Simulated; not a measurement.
## Au_Sr (0) in a 54-atom cell of SrO (Fm-3m)

How does the lattice of SrO (Fm-3m) respond to Au_Sr at charge 0, and which states lie at the filling edge? The model is a cell of 54 host atoms with 1 Sr taken out and 1 Au put in.

Calculated with an electronic-structure code; plane-wave PAW DFT, r2SCAN; relaxation and single points of a defect supercell.

## 1. Set-up

The cell holds 54 atoms: 26 Sr, 27 O and 1 Au. Its edges and angles: a = 10.947 Å, b = 10.947 Å, c = 10.947 Å, α = 60.0°, β = 60.0°, γ = 60.0°. It derives from SrO (space group Fm-3m). Nearest the centre at fractional (0.500, 0.500, 0.500): Au27 at 0.00 Å, O30 at 2.58 Å, O36 at 2.58 Å, O52 at 2.58 Å, O48 at 2.58 Å, O46 at 2.58 Å, O34 at 2.58 Å, Sr11 at 3.65 Å.

Structure file:

```xyz
54
Lattice="0.0000 7.7404 7.7404 7.7404 0.0000 7.7404 7.7404 7.7404 0.0000" Properties=species:S:1:pos:R:3 pbc="T T T"
Sr    2.5801    2.5801    2.5801
O     0.0000    0.0000    0.0000
Sr    5.1603    5.1603    2.5801
O     2.5801    2.5801    0.0000
Sr    7.7404    7.7404    2.5801
O     5.1603    5.1603    0.0000
Sr    5.1603    2.5801    5.1603
O     2.5801    0.0000    2.5801
Sr    7.7404    5.1603    5.1603
O     5.1603    2.5801    2.5801
Sr   10.3205    7.7404    5.1603
O     7.7404    5.1603    2.5801
Sr    7.7404    2.5801    7.7404
O     5.1603    0.0000    5.1603
Sr   10.3205    5.1603    7.7404
O     7.7404    2.5801    5.1603
Sr   12.9007    7.7404    7.7404
O    10.3205    5.1603    5.1603
Sr    2.5801    5.1603    5.1603
O     0.0000    2.5801    2.5801
Sr    5.1603    7.7404    5.1603
O     2.5801    5.1603    2.5801
Sr    7.7404   10.3205    5.1603
O     5.1603    7.7404    2.5801
Sr    5.1603    5.1603    7.7404
O     2.5801    2.5801    5.1603
Au    7.7404    7.7404    7.7404
O     5.1603    5.1603    5.1603
Sr   10.3205   10.3205    7.7404
O     7.7404    7.7404    5.1603
Sr    7.7404    5.1603   10.3205
O     5.1603    2.5801    7.7404
Sr   10.3205    7.7404   10.3205
O     7.7404    5.1603    7.7404
Sr   12.9007   10.3205   10.3205
O    10.3205    7.7404    7.7404
Sr    2.5801    7.7404    7.7404
O     0.0000    5.1603    5.1603
Sr    5.1603   10.3205    7.7404
O     2.5801    7.7404    5.1603
Sr    7.7404   12.9007    7.7404
O     5.1603   10.3205    5.1603
Sr    5.1603    7.7404   10.3205
O     2.5801    5.1603    7.7404
Sr    7.7404   10.3205   10.3205
O     5.1603    7.7404    7.7404
Sr   10.3205   12.9007   10.3205
O     7.7404   10.3205    7.7404
Sr    7.7404    7.7404   12.9007
O     5.1603    5.1603   10.3205
Sr   10.3205   10.3205   12.9007
O     7.7404    7.7404   10.3205
Sr   12.9007   12.9007   12.9007
O    10.3205   10.3205   10.3205
```

Screening for the image-charge correction: ε∞ = 3.86, ε0 = 21.43, computed on the host (DFPT, PBEsol, on the r2SCAN cell), and a cell off the functional's own equilibrium shifts the ionic part.

The cell's shortest repeat is 10.9 Å.

Spin is on, and the cell's moment is fixed at 1 μB.

## 2. Relaxation, r2SCAN

Random displacements of about 0.05 Å break the site symmetry at the start, so that the relaxation can reach a distorted minimum if there is one. Forces are taken at one point at (¼, ¼, ¼). The electron count is odd, so at least one spin is unpaired; this run locks the moment at 1 μB.

The input, q0_M1.relax/input.yaml:

```yaml
crystal:
  lattice:
    - [0.0, 2.58013597, 2.58013597]
    - [2.58013597, 0.0, 2.58013597]
    - [2.58013597, 2.58013597, 0.0]
  atoms:
    - { symbol: Sr, position: [0.5, 0.5, 0.5] }
    - { symbol: O, position: [0.0, 0.0, 0.0] }
  supercell: [3, 3, 3]
  defects: [{ substitution: { at: 26, symbol: Au } }]
basis:
  ecutwfc: 500
  xc_grid: 2
hamiltonian:
  xc: r2scan
  pseudopotentials: { kind: paw, paw: { folder: soft_1 } }
kpoints:
  mp_grid: { grid: [1, 1, 1], shift: [0.25, 0.25, 0.25] }
magnetization:
  spin_polarized: true
  initial_magnetization: 1
  spin_locking: { lock_magnetization: hard }
scf:
  occupations: { method: fixed }
  max_iter: 80
output:
  forces: true
  charged_corrections: { epsilon: 3.86, static_epsilon: 21.43 }
relax:
  f_tol: 0.02
  max_steps: 80
  random_displacement: { amplitude: 0.05, seed: 78 }
checkpoint:
  write: "../q0_M1.relax.run"
  compress: false
  write_wavefunctions: true
  write_every: 100000
```

On the command line:

```bash
dft run input.yaml --threads 4 --pin off --max-ram 15073MiB --backend cpu --events-out ev --progress --plain --runs-dir out
```

Numbers of over 12 decimals in the logs are rounded to 6 here.

The log of the run:

```text
[... repeated set-up lines and file paths are left out, and long positions are rounded to six places ...]
Warning: This run holds its total moment fixed (magnetization.spin_locking.lock_magnetization: hard) and mixes its density by anderson or broyden (scf.mixing.algorithm, typed or taken by auto). [...]
Engine: dft, aarch64-unknown-linux-gnu
Pseudopotentials: kind: paw
Pseudopotential: Sr, paw, valence charge 10, recommended cutoff 500 eV (meta_gga), soft_1/Sr.paw
Pseudopotential: O, paw, valence charge 6, recommended cutoff 500 eV (meta_gga), soft_1/O.paw
Pseudopotential: Au, paw, valence charge 19, recommended cutoff 500 eV (meta_gga), soft_1/Au.paw
Functional definition: r2SCAN
  parameter k0 = 0.174
  parameter k1 = 0.065
  parameter a1 = 4.9479
  exchange = r2scan_x(k0 = k0, k1 = k1, a1 = a1)
  correlation = r2scan_c
Crystal: 54 atoms, lattice volume = 927.516 Å³
Basis set: ecut = 500 eV, 23505 PW (Γ), exchange–correlation on 160×160×160 points (8 copies of the dense FFT grid, shifted against one another)
Bands: 275, of which v1, the nominal top of the filled ones, is band 221 counted from 1 (220 counted from 0)
Symmetry: 1 space group operations
k-points: 1
Non-local potential: Sr, projectors of the file, l = 0: 3, l = 1: 2, l = 2: 2
Non-local potential: O, projectors of the file, l = 0: 2, l = 1: 2, l = 2: 1
Non-local potential: Au, projectors of the file, l = 0: 3, l = 1: 2, l = 2: 2, l = 3: 1
PAW form: soft (Blöchl's): semilocal exchange-correlation on the pseudo side does not see the compensation charge
PAW frozen core: Sr, regenerated for the run's functional (the file was generated under x = pbe(κ = 0.804, μ = 0.219515), c = pbe(β = 0.066725))
PAW frozen core: O, regenerated for the run's functional (the file was generated under x = pbe(κ = 0.804, μ = 0.219515), c = pbe(β = 0.066725))
PAW frozen core: Au, regenerated for the run's functional (the file was generated under x = pbe(κ = 0.804, μ = 0.219515), c = pbe(β = 0.066725))
PAW one-centre angular grid: Sr, 302 points (default); XC on 160 Gauss nodes
PAW one-centre angular grid: O, 302 points (default); XC on 160 Gauss nodes
PAW one-centre angular grid: Au, 590 points (default); XC on 160 Gauss nodes
Initial density: superposition of atomic densities (chi_scale 0.1, normalization cell, long waves kept (reshape's long-wave potential 0.33 eV rms))
Starting moments: Σ|m| = 1 μB on 54 of 54 sites
Initial wavefunctions: pseudopotential atomic-orbital guess
Functional: x = r2scan, c = r2scan; τ floored in thin density (d = 2e-4 eV/Å³)
SCF iter   1: F=—  HF=-121057.000743 eV  |F-HF|=—  |Δ(HF+E_count)|=         —  Δρ=7.38e-2 (↑7.37e-2 ↓7.38e-2)  dr2=6.58e2  dr2_τ=4.25e0  dr2_m=1.11e-2  M=1.000 μB ∫|m|=1.016 μB  β_m=1.20  ethr=3.10e-3  ⟨swp⟩=12.0  Hψ=2639  notcnv=0  defer=104
preconditioner: auto → Resta (q_TF=auto, 2.410 Å⁻¹)  ε∞=3.3  [insulator: Δε(μ)=0.051 eV  Ē_g=15.657 eV  n_scr=228 (ndim 8)  ℏωp=23.8 eV  f_vac=0.000  ε∞_Penn≈3.3]
spin=Collinear: Resta preconditioning applied to the charge; magnetization (m = ρ↑ − ρ↓) channel mixes plain (no charge-response kernel on spin).
SCF iter   2: F=—  HF=-121045.026575 eV  |F-HF|=—  |Δ(HF+E_count)|=    1.20e1  Δρ=3.27e-2 (↑3.10e-2 ↓3.27e-2)  dr2=5.99e1  dr2_τ=6.07e0  dr2_m=9.99e-2  M=1.000 μB ∫|m|=1.092 μB  β_m=1.20  ethr=3.10e-3  ⟨swp⟩=6.0  Hψ=2190  notcnv=0  defer=103  κ⁻¹=1.0e0(r=1)
SCF iter   3: F=—  HF=-121036.578263 eV  |F-HF|=—  |Δ(HF+E_count)|=    8.45e0  Δρ=2.10e-2 (↑2.09e-2 ↓2.10e-2)  dr2=2.79e1  dr2_τ=2.56e-1  dr2_m=2.08e-2  M=1.000 μB ∫|m|=1.118 μB  β_m=1.20  ethr=3.10e-3  ⟨swp⟩=3.0  Hψ=1058  notcnv=0  defer=103  κ⁻¹=5.5e-3(r=2)
SCF iter   4: F=—  HF=-121032.799522 eV  |F-HF|=—  |Δ(HF+E_count)|=    3.78e0  Δρ=1.40e-2 (↑1.15e-2 ↓1.40e-2)  dr2=6.86e0  dr2_τ=6.79e-2  dr2_m=2.58e-1  M=1.000 μB ∫|m|=1.301 μB  β_m=1.20  ethr=3.10e-3  ⟨swp⟩=3.5  Hψ=1061  notcnv=0  defer=101  κ⁻¹=2.6e-3(r=3)
SCF iter   5: F=—  HF=-121032.597677 eV  |F-HF|=—  |Δ(HF+E_count)|=   2.02e-1  Δρ=7.62e-3 (↑7.36e-3 ↓7.62e-3)  dr2=2.22e0  dr2_τ=1.99e-2  dr2_m=2.56e-2  M=1.000 μB ∫|m|=1.300 μB  β_m=1.20  ethr=1.56e-3  ⟨swp⟩=3.0  Hψ=1038  notcnv=0  defer=103  κ⁻¹=9.7e-4(r=4)
SCF iter   6: F=—  HF=-121032.965736 eV  |F-HF|=—  |Δ(HF+E_count)|=   3.68e-1  Δρ=5.77e-3 (↑5.09e-3 ↓5.77e-3)  dr2=1.15e0  dr2_τ=1.38e-2  dr2_m=1.40e-2  M=1.000 μB ∫|m|=1.355 μB  β_m=1.20  ethr=5.04e-4  ⟨swp⟩=3.0  Hψ=1042  notcnv=0  defer=105  κ⁻¹=1.5e-4(r=5)
SCF iter   7: F=—  HF=-121032.995339 eV  |F-HF|=—  |Δ(HF+E_count)|=   2.96e-2  Δρ=2.71e-3 (↑2.71e-3 ↓2.11e-3)  dr2=1.40e-1  dr2_τ=4.26e-3  dr2_m=1.83e-2  M=1.000 μB ∫|m|=1.311 μB  β_m=1.20  ethr=2.60e-4  ⟨swp⟩=3.0  Hψ=906  notcnv=0  defer=104  κ⁻¹=5.8e-5(r=6)
SCF iter   8: F=—  HF=-121033.043446 eV  |F-HF|=—  |Δ(HF+E_count)|=   4.81e-2  Δρ=1.57e-3 (↑1.09e-3 ↓1.57e-3)  dr2=4.11e-2  dr2_τ=9.94e-4  dr2_m=3.42e-3  M=1.000 μB ∫|m|=1.334 μB  β_m=1.20  ethr=3.18e-5  ⟨swp⟩=3.0  Hψ=1039  notcnv=0  defer=105  κ⁻¹=2.7e-5(r=7)
SCF iter   9: F=—  HF=-121033.050526 eV  |F-HF|=—  |Δ(HF+E_count)|=   7.08e-3  Δρ=1.37e-3 (↑7.57e-4 ↓1.37e-3)  dr2=2.30e-2  dr2_τ=3.53e-4  dr2_m=1.74e-3  M=1.000 μB ∫|m|=1.364 μB  β_m=1.20  ethr=9.33e-6  ⟨swp⟩=3.5  Hψ=907  notcnv=0  defer=105  κ⁻¹=4.1e-6(r=8)
SCF iter  10: F=—  HF=-121033.051724 eV  |F-HF|=—  |Δ(HF+E_count)|=   1.20e-3  Δρ=1.46e-3 (↑7.27e-4 ↓1.46e-3)  dr2=2.37e-2  dr2_τ=3.17e-4  dr2_m=1.94e-3  M=1.000 μB ∫|m|=1.372 μB  β_m=1.20  ethr=5.20e-6  ⟨swp⟩=2.0  Hψ=764  notcnv=0  defer=105  κ⁻¹=1.2e-5(r=8)
SCF iter  11: F=—  HF=-121033.051697 eV  |F-HF|=—  |Δ(HF+E_count)|=   2.69e-5  Δρ=1.50e-3 (↑7.19e-4 ↓1.50e-3)  dr2=2.44e-2  dr2_τ=3.34e-4  dr2_m=2.18e-3  M=1.000 μB ∫|m|=1.371 μB  β_m=1.20  ethr=5.20e-6  ⟨swp⟩=1.5  Hψ=459  notcnv=0  defer=104  κ⁻¹=2.2e-6(r=8)
SCF iter  12: F=—  HF=-121033.050379 eV  |F-HF|=—  |Δ(HF+E_count)|=   1.32e-3  Δρ=5.86e-4 (↑5.85e-4 ↓5.86e-4)  dr2=6.38e-3  dr2_τ=1.15e-4  dr2_m=4.48e-4  M=1.000 μB ∫|m|=1.374 μB  β_m=1.20  ethr=5.20e-6  ⟨swp⟩=3.5  Hψ=994  notcnv=0  defer=105  κ⁻¹=4.5e-6(r=8)
SCF iter  13: F=—  HF=-121033.054532 eV  |F-HF|=—  |Δ(HF+E_count)|=   4.15e-3  Δρ=1.20e-3 (↑2.01e-4 ↓1.20e-3)  dr2=9.37e-3  dr2_τ=3.16e-4  dr2_m=3.36e-3  M=1.000 μB ∫|m|=1.382 μB  β_m=1.20  ethr=1.45e-6  ⟨swp⟩=2.5  Hψ=1082  notcnv=0  defer=105  κ⁻¹=1.1e-5(r=8)
SCF iter  14: F=—  HF=-121033.056823 eV  |F-HF|=—  |Δ(HF+E_count)|=   2.29e-3  Δρ=8.75e-4 (↑1.33e-4 ↓8.75e-4)  dr2=5.61e-3  dr2_τ=1.55e-4  dr2_m=1.64e-3  M=1.000 μB ∫|m|=1.385 μB  β_m=1.20  ethr=1.45e-6  ⟨swp⟩=2.5  Hψ=1055  notcnv=0  defer=105  κ⁻¹=1.6e-4(r=8)
[...]
relax step  16: F+E_penalty+E_count = -121033.91231291 eV  Δ(F+E_penalty+E_count) = -5.660e-7 eV  max|allowed force component| = 2.498e-2 eV/Å  Δτ_max = 0.0000 Å  (6 SCF iters, accepted)
SCF iter   1: F=—  HF=-121033.908458 eV  |F-HF|=—  |Δ(HF+E_count)|=         —  Δρ=2.51e-4 (↑1.59e-4 ↓2.51e-4)  dr2=9.17e-4  dr2_τ=2.35e-3  dr2_m=5.94e-5  M=1.000 μB ∫|m|=1.196 μB  β_m=1.20  ethr=3.44e-6  ⟨swp⟩=5.5  Hψ=1151  notcnv=0  defer=105
SCF iter   2: F=—  HF=-121033.910893 eV  |F-HF|=—  |Δ(HF+E_count)|=   2.44e-3  Δρ=1.21e-4 (↑1.21e-4 ↓1.21e-4)  dr2=3.11e-4  dr2_τ=7.01e-6  dr2_m=1.31e-6  M=1.000 μB ∫|m|=1.197 μB  β_m=1.20  ethr=2.08e-7  ⟨swp⟩=2.0  Hψ=1035  notcnv=0  defer=105  κ⁻¹=1.0e0(r=1)
SCF iter   3: F=—  HF=-121033.910914 eV  |F-HF|=—  |Δ(HF+E_count)|=   2.10e-5  Δρ=8.13e-5 (↑8.13e-5 ↓8.01e-5)  dr2=1.26e-4  dr2_τ=2.69e-6  dr2_m=2.93e-7  M=1.000 μB ∫|m|=1.197 μB  β_m=1.20  ethr=7.05e-8  ⟨swp⟩=2.0  Hψ=543  notcnv=0  defer=104  κ⁻¹=2.0e-2(r=2)
SCF iter   4: F=—  HF=-121033.910888 eV  |F-HF|=—  |Δ(HF+E_count)|=   2.62e-5  Δρ=2.98e-5 (↑2.93e-5 ↓2.98e-5)  dr2=1.57e-5  dr2_τ=4.89e-7  dr2_m=1.25e-7  M=1.000 μB ∫|m|=1.197 μB  β_m=1.20  ethr=2.87e-8  ⟨swp⟩=2.0  Hψ=891  notcnv=0  defer=100  κ⁻¹=3.5e-3(r=3)
SCF iter   5: F=—  HF=-121033.912619 eV  |F-HF|=—  |Δ(HF+E_count)|=   1.73e-3  Δρ=1.40e-5 (↑1.40e-5 ↓1.35e-5)  dr2=3.97e-6  dr2_τ=7.97e-8  dr2_m=4.00e-8  M=1.000 μB ∫|m|=1.197 μB  β_m=1.20  ethr=3.56e-9  ⟨swp⟩=2.0  Hψ=891  notcnv=0  defer=100  κ⁻¹=6.0e-4(r=4)
SCF iter   6: F=—  HF=-121033.912620 eV  |F-HF|=—  |Δ(HF+E_count)|=   1.07e-6  Δρ=6.01e-6 (↑6.01e-6 ↓5.88e-6)  dr2=1.05e-6  dr2_τ=1.86e-8  dr2_m=1.01e-8  M=1.000 μB ∫|m|=1.197 μB  β_m=1.20  ethr=9.01e-10  ⟨swp⟩=2.0  Hψ=890  notcnv=0  defer=100  κ⁻¹=1.8e-4(r=5)
SCF iter   7: F=—  HF=-121033.912620 eV  |F-HF|=—  |Δ(HF+E_count)|=   2.28e-7  Δρ=2.66e-6 (↑2.64e-6 ↓2.66e-6)  dr2=1.49e-7  dr2_τ=3.84e-9  dr2_m=6.20e-9  M=1.000 μB ∫|m|=1.197 μB  β_m=1.20  ethr=2.38e-10  ⟨swp⟩=2.0  Hψ=891  notcnv=0  defer=100  κ⁻¹=3.1e-5(r=6)
SCF iter   8: F=-121033.912620 eV  HF=-121033.912620 eV  |F-HF|=1.66e-8  |Δ(HF+E_count)|=   4.38e-8  Δρ=1.61e-6 (↑1.59e-6 ↓1.61e-6)  dr2=4.33e-8  dr2_τ=1.23e-9  dr2_m=6.01e-10  M=1.000 μB ∫|m|=1.197 μB  ethr=2.27e-11  ⟨swp⟩=4.0  Hψ=1523  notcnv=0
SCF 17 converged in 8 iterations: F = -121033.912620 eV  dr2 = 4.33e-8
relax step  17: F+E_penalty+E_count = -121033.91261991 eV  Δ(F+E_penalty+E_count) = -3.070e-4 eV  max|allowed force component| = 1.255e-2 eV/Å  Δτ_max = 0.0063 Å  (8 SCF iters, accepted)
NSCF: frozen V_eff on 1 k-points
the band table was solved once a step of the walk had ended and its energy, with any forces and stress, was formed, with the checks that follow a solve (2907 applications of the Hamiltonian). They found nothing against the state; [...]
iter 1 solved again at ethr=9.86e-12 eV; its pass at ethr=3.10e-3 eV (dr2=4.35e-8 eV) is discarded
SCF iter   1: F=—  HF=-121033.912620 eV  |F-HF|=—  |Δ(HF+E_count)|=         —  Δρ=1.62e-6 (↑1.59e-6 ↓1.62e-6)  dr2=4.34e-8  dr2_τ=1.24e-9  dr2_m=5.98e-10  M=1.000 μB ∫|m|=1.197 μB  β_m=1.20  ethr=9.86e-12  ⟨swp⟩=1.0  Hψ=1532  notcnv=0
SCF iter   2: F=-121033.912620 eV  HF=-121033.912620 eV  |F-HF|=1.11e-8  |Δ(HF+E_count)|=   9.87e-9  Δρ=1.14e-6 (↑1.14e-6 ↓1.13e-6)  dr2=2.38e-8  dr2_τ=5.84e-10  dr2_m=7.69e-11  M=1.000 μB ∫|m|=1.197 μB  ethr=9.83e-12  ⟨swp⟩=3.0  Hψ=1164  notcnv=0
SCF 18 converged in 2 iterations: F = -121033.912620 eV  dr2 = 2.38e-8
NSCF: frozen V_eff on 1 k-points
the band table was solved once a step of the walk had ended and its energy, with any forces and stress, was formed, with the checks that follow a solve (1943 applications of the Hamiltonian). They found nothing against the state; [...]
SCF converged after 2 iterations
Stability not checked: this state was not tested for a lower state beside it, because the mixer in use, unlike msr1, does not test its closes by its own steps (another_mixer; see scf.mixing.algorithm and scf.lower_state_search)
Magnetization: 1.0000 μB (221.0000 up, 220.0000 down)
Absolute magnetization: 1.1969 μB (∫|ρ↑−ρ↓|, with the PAW one-centre terms)
Spin contamination: 0.0046 ħ² per cell (⟨S²⟩ above its minimum at these occupations)
Per-site moments (μB) at R_I (Å): [(-2.608017830293885e-6, 1.063673), (0.016228, 1.050372), (-1.1341331228520347e-5, 1.064133), [... 51 left out ...]
Free energy (F): -121033.912620 eV
Harris-Foulkes:  -121033.912620 eV  (|F-HF|=1.11e-8)
Internal energy: -121033.912620 eV  (E = F + TS)
E sigma→0 (E₀):  -121033.912620 eV
Fermi energy:    8.200141 (↑ 8.200141, ↓ 8.144719) eV
--- Per-component energies (eV) ---
  E_band       = -2265.352913
  E_kinetic    = 11284.265297
  E_local      = -26546.433508  (includes V_loc(G=0)·N_el)
  E_nonlocal   = 7543.415221
  E_hartree    = 7659.084371
  E_xc         = -6462.496251
  E_vxc        = -7558.525446  (∫ρ·V_xc dr)
  E_paw        = -84703.067224  (= ΣΔE_a)
  E_vpaw       = -2744.192595  (= ΣTr[D̂ρ^β])
  E_aug_tail   = 0.008114  (compensation charges beyond the density's cutoff)
  E_vtau       = 437.941376  (kinetic-family band-sum trace: ∫τ·v_τ [+ j·A + Jᵃ·Aᵃ] dr)
  E_ewald      = -29803.852840
  E_core_change = -4.835800  (= ΣΔE_core)
  E_smearing   = -0.000000  (= −TS)
  E_closure    = 0.000000  (closes the sum)
  Σ components = -121033.912620   (vs F -121033.912620, Δ=0.00e0)
--- Forces (eV/Å), atoms counted from 1 ---
  atom   1  Sr     0.00065375    -0.00217189    -0.00186475
  atom   2  O     -0.00171342    -0.00036205    -0.00067149
  [... 6 atoms left out ...]
  atom   9  Sr     0.00049034    -0.00704694    -0.00549608
  [... 1 atom left out ...]
  atom  11  Sr     0.01007229    -0.00110177    -0.00301249
  [... 3 atoms left out ...]
  atom  15  Sr     0.00926652    -0.00227252    -0.00203003
  [... 11 atoms left out ...]
  atom  27  Au     0.00090219     0.00002822    -0.00003170
  [... 2 atoms left out ...]
  atom  30  O      0.00129380     0.00007749     0.00687833
  [... 3 atoms left out ...]
  atom  34  O      0.00085016     0.00639500     0.00062467
  [... 1 atom left out ...]
  atom  36  O     -0.01116751     0.00018784     0.00081145
  [... 9 atoms left out ...]
  atom  46  O      0.01240195    -0.00064525     0.00037169
  [... 1 atom left out ...]
  atom  48  O      0.00150980    -0.00667707     0.00027843
  [... 3 atoms left out ...]
  atom  52  O      0.00170710     0.00096143    -0.00726950
  [... 2 atoms left out ...]
  max |Σ_I F_I| component: 8.77e-3 eV/Å
--- Band table (eV) ---
  k-point 0 ↑: bands = ["-98.3490", "-49.5699", "-48.9420", "-48.9361", [... 267 left out ...] "15.5915", "15.6158", "15.6783", "15.7050"]
  k-point 0 ↓: bands = ["-98.0771", "-48.9906", "-48.7325", "-48.7303", [... 267 left out ...] "15.6012", "15.6229", "15.6814", "15.7098"]
--- Relaxed structure (17 steps of the walk, 16 accepted, 0 SCFs on fresh bases) ---
  F+E_penalty+E_count = -121033.91261991 eV   max|allowed force component| = 1.255e-2 eV/Å
  atoms:
    - { symbol: Sr, position: [0.166180, 0.167107, 0.166225] }
    - { symbol: O, position: [-0.000280, 0.000317, -0.000570] }
    [... 6 atoms left out ...]
    - { symbol: Sr, position: [0.169784, 0.500238, 0.499420] }
    [... 1 atom left out ...]
    - { symbol: Sr, position: [0.170371, 0.495459, 0.828767] }
    [... 3 atoms left out ...]
    - { symbol: Sr, position: [0.170343, 0.829669, 0.494595] }
    [... 11 atoms left out ...]
    - { symbol: Au, position: [0.499764, 0.500230, 0.499368] }
    [... 2 atoms left out ...]
    - { symbol: O, position: [0.320002, 0.320716, 0.678902] }
    [... 3 atoms left out ...]
    - { symbol: O, position: [0.320012, 0.679736, 0.319901] }
    [... 1 atom left out ...]
    - { symbol: O, position: [0.358800, 0.641355, 0.640474] }
    [... 9 atoms left out ...]
    - { symbol: O, position: [0.640732, 0.359124, 0.358256] }
    [... 1 atom left out ...]
    - { symbol: O, position: [0.679454, 0.320818, 0.678896] }
    [... 3 atoms left out ...]
    - { symbol: O, position: [0.679526, 0.679848, 0.319860] }
    [... 2 atoms left out ...]
```

Run time: 12 min. Hardware: 4 threads of Arm Neoverse V2, shared host; peak memory 3.9 GiB.

Step by step:

```
step  energy less that of the first step (eV)  largest force component (eV/Å)
   1                                   0.0000                          0.8896
   2                                   0.3452                          1.2253
   3                                  -0.5640                          0.3271
   4                                  -0.6589                          0.2702
   5                                  -0.7266                          0.2295
   6                                  -0.7607                          0.0525
   7                                  -0.7621                          0.0434
   8                                  -0.7628                          0.0211
   9                                  -0.7630                          0.0253
  10                                  -0.7649                          0.0771
  11                                  -0.7717                          0.1503
  12                                  -0.7915                          0.2215
  13                                  -0.8194                          0.1575
  14                                  -0.8230                          0.3652
  15                                  -0.8545                          0.0246
  16                                  -0.8545                          0.0250
  17                                  -0.8548                          0.0125
```

Relaxation step 2 was tried and not accepted.

The atoms that moved most (Å, from the sites as typed, ahead of the random displacement, the mean shift of all atoms taken out):

```csv
atom,dx,dy,dz,length
O36,-0.396,0.001,0.001,0.396
O46,0.395,-0.001,-0.001,0.395
O52,0.000,0.002,0.201,0.201
O30,-0.001,-0.002,-0.201,0.201
O34,0.000,-0.200,-0.002,0.200
O48,0.000,0.200,0.002,0.200
Sr11,-0.068,0.000,-0.007,0.068
Sr43,0.068,0.000,0.007,0.068
```

The largest force component ends at 0.0125 eV/Å, within the tolerance of 0.02 eV/Å. The energy fell by 0.85 eV, counted from the randomly displaced start.

Neighbours of Au27 at the end:

| atom | distance (Å) |
| --- | --- |
| O46 | 2.184 |
| O36 | 2.185 |
| O48 | 2.780 |
| O34 | 2.781 |
| O30 | 2.781 |
| O52 | 2.782 |
| Sr39 | 3.606 |
| Sr43 | 3.606 |
| Sr25 | 3.606 |
| Sr21 | 3.606 |
| Sr11 | 3.606 |
| Sr15 | 3.607 |
| Sr33 | 3.607 |
| Sr29 | 3.607 |
| Sr31 | 3.611 |
| Sr23 | 3.611 |

[end of part 1 of 2]

[Logs are printed without paths, hosts, clocks, repeated set-up lines and the standing remarks that a program may print on its own settings, such as how far it seeks lower states.]

[Hosts, paths, dates, database ids (printed as entryN), source tags and the programs' standing remarks are cut or masked in the printed files.]

[A defect's name tells the site on which it was built; relaxed atoms can leave that site.]

[For some hosts the program warned that the k-mesh of the response run may be too coarse for force constants and the static dielectric constant; such warnings are not shown here.]
